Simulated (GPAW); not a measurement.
A computed O K-edge spectrum of one site in a crystal of O, Pb and V, with its zero at a photon energy of about 523.6 eV (LDA puts this hole about 4 eV below PBE, itself good to a few eV). Method: GPAW, LDA + U, excited-electron core hole (neutral cell) in a small cell, dipole transitions, broadening that rises with energy, without spin-orbit coupling.

Energy from the lowest empty level; intensity scaled to a mean of 1 over the first 20 eV:

```
E (eV)  intensity
  -2.0       0.00
  -1.4       0.00
  -0.8       0.03
  -0.2       0.28
   0.4       0.28
   1.0       0.11
   1.6       0.18
   2.2       0.35
   2.8       0.70
   3.4       1.57
   4.0       2.25
   4.6       2.35
   5.2       2.22
   5.8       1.33
   6.4       0.62
   7.0       0.17
   7.6       0.02
   8.2       0.00
   8.8       0.01
   9.4       0.07
  10.0       0.25
  10.6       0.68
  11.2       1.32
  11.8       1.90
  12.4       2.08
  13.0       1.94
  13.6       1.67
  14.2       1.39
  14.8       1.15
  15.4       1.00
  16.0       0.94
  16.6       0.93
  17.2       0.97
  17.8       1.07
  18.4       1.17
  19.0       1.21
  19.6       1.16
  20.2       1.03
  20.8       0.87
  21.4       0.71
  22.0       0.57
  22.6       0.48
  23.2       0.43
  23.8       0.41
  24.4       0.42
  25.0       0.45
  25.6       0.48
  26.2       0.51
  26.8       0.54
  27.4       0.55
  28.0       0.56
  28.6       0.56
  29.2       0.56
  29.8       0.57
  30.4       0.60
  31.0       0.66
  31.6       0.73
```

**Question.** What surroundings does the absorber have?

A K edge sees empty p states; the first features are O p mixed into the empty d states of the V neighbours, and the broad ones above probably into the cations' higher empty bands. It is atom 3 of VPbO3 (Pm-3m), with 2 V at 1.97 Å (linear, site symmetry 4/mmm). Its main maxima below 24 eV lie at 0.1 eV (0.37), 4.9 eV (2.40), 12.4 eV (2.08) and 19.0 eV (1.21), with a pre-edge feature at 0.1 eV. A near-edge spectrum doesn't fix the structure by itself; it is matched against candidates. The hole lies in one spin channel, while the script sums the empty states of both and takes the lower zero; where the two channels are split, this blurs and shifts the curve. The unit cell's mesh shows no gap over 0.35 eV. That is right for a metallic compound; for a small-gap or correlated insulator it would be the fault of the functional or of the assumed magnetic order, and the hole would be screened too well. The spins start ferromagnetically in a simple order, which needn't be the measured one; gap and edge can depend on it. The mesh is coarse (0.28 Å⁻¹ between points), so small maxima may be mesh ripples. Lifetime broadening is put in by hand, and intensities beyond about 20 eV depend on it and on the partial waves; weight that the partial waves miss at high energy is lost. The structure is a computed Materials Project entry and may be a hypothetical form.

What the underlying runs cost (GPAW, LDA+U, spin-polarised, VPbO3, cutoff 500 eV), all on 4 MPI ranks of Arm Neoverse V2, shared host:

| run | atoms | k-mesh | spectrum's k-mesh | empty bands | core hole | wall time |
| --- | --- | --- | --- | --- | --- | --- |
| SCF | 5 | 6×6×6 | – | – | – | 32 s |
| core-level spectrum | 20 | 3×3×3 | 4×4×4 | 167 | XCH | 17 min |

[Banner, clock and machine lines of the logs are left out without a mark of their own.]

[Logs are printed without paths, hosts, clocks, repeated set-up lines and the standing remarks that a program may print on its own settings, such as how far it seeks lower states.]

[Hosts, paths, dates, database ids (printed as entryN), source tags and the programs' standing remarks are cut or masked in the printed files.]

[Lists of maxima count a maximum above −3 eV only where it reaches 4 % of the highest in the window and stands out from its surroundings by 2 % of it (1.5 % where it reaches 55 %); shoulders and weaker maxima are passed over, and of the rest the first, up to two pre-edge ones and the few strongest are named.]
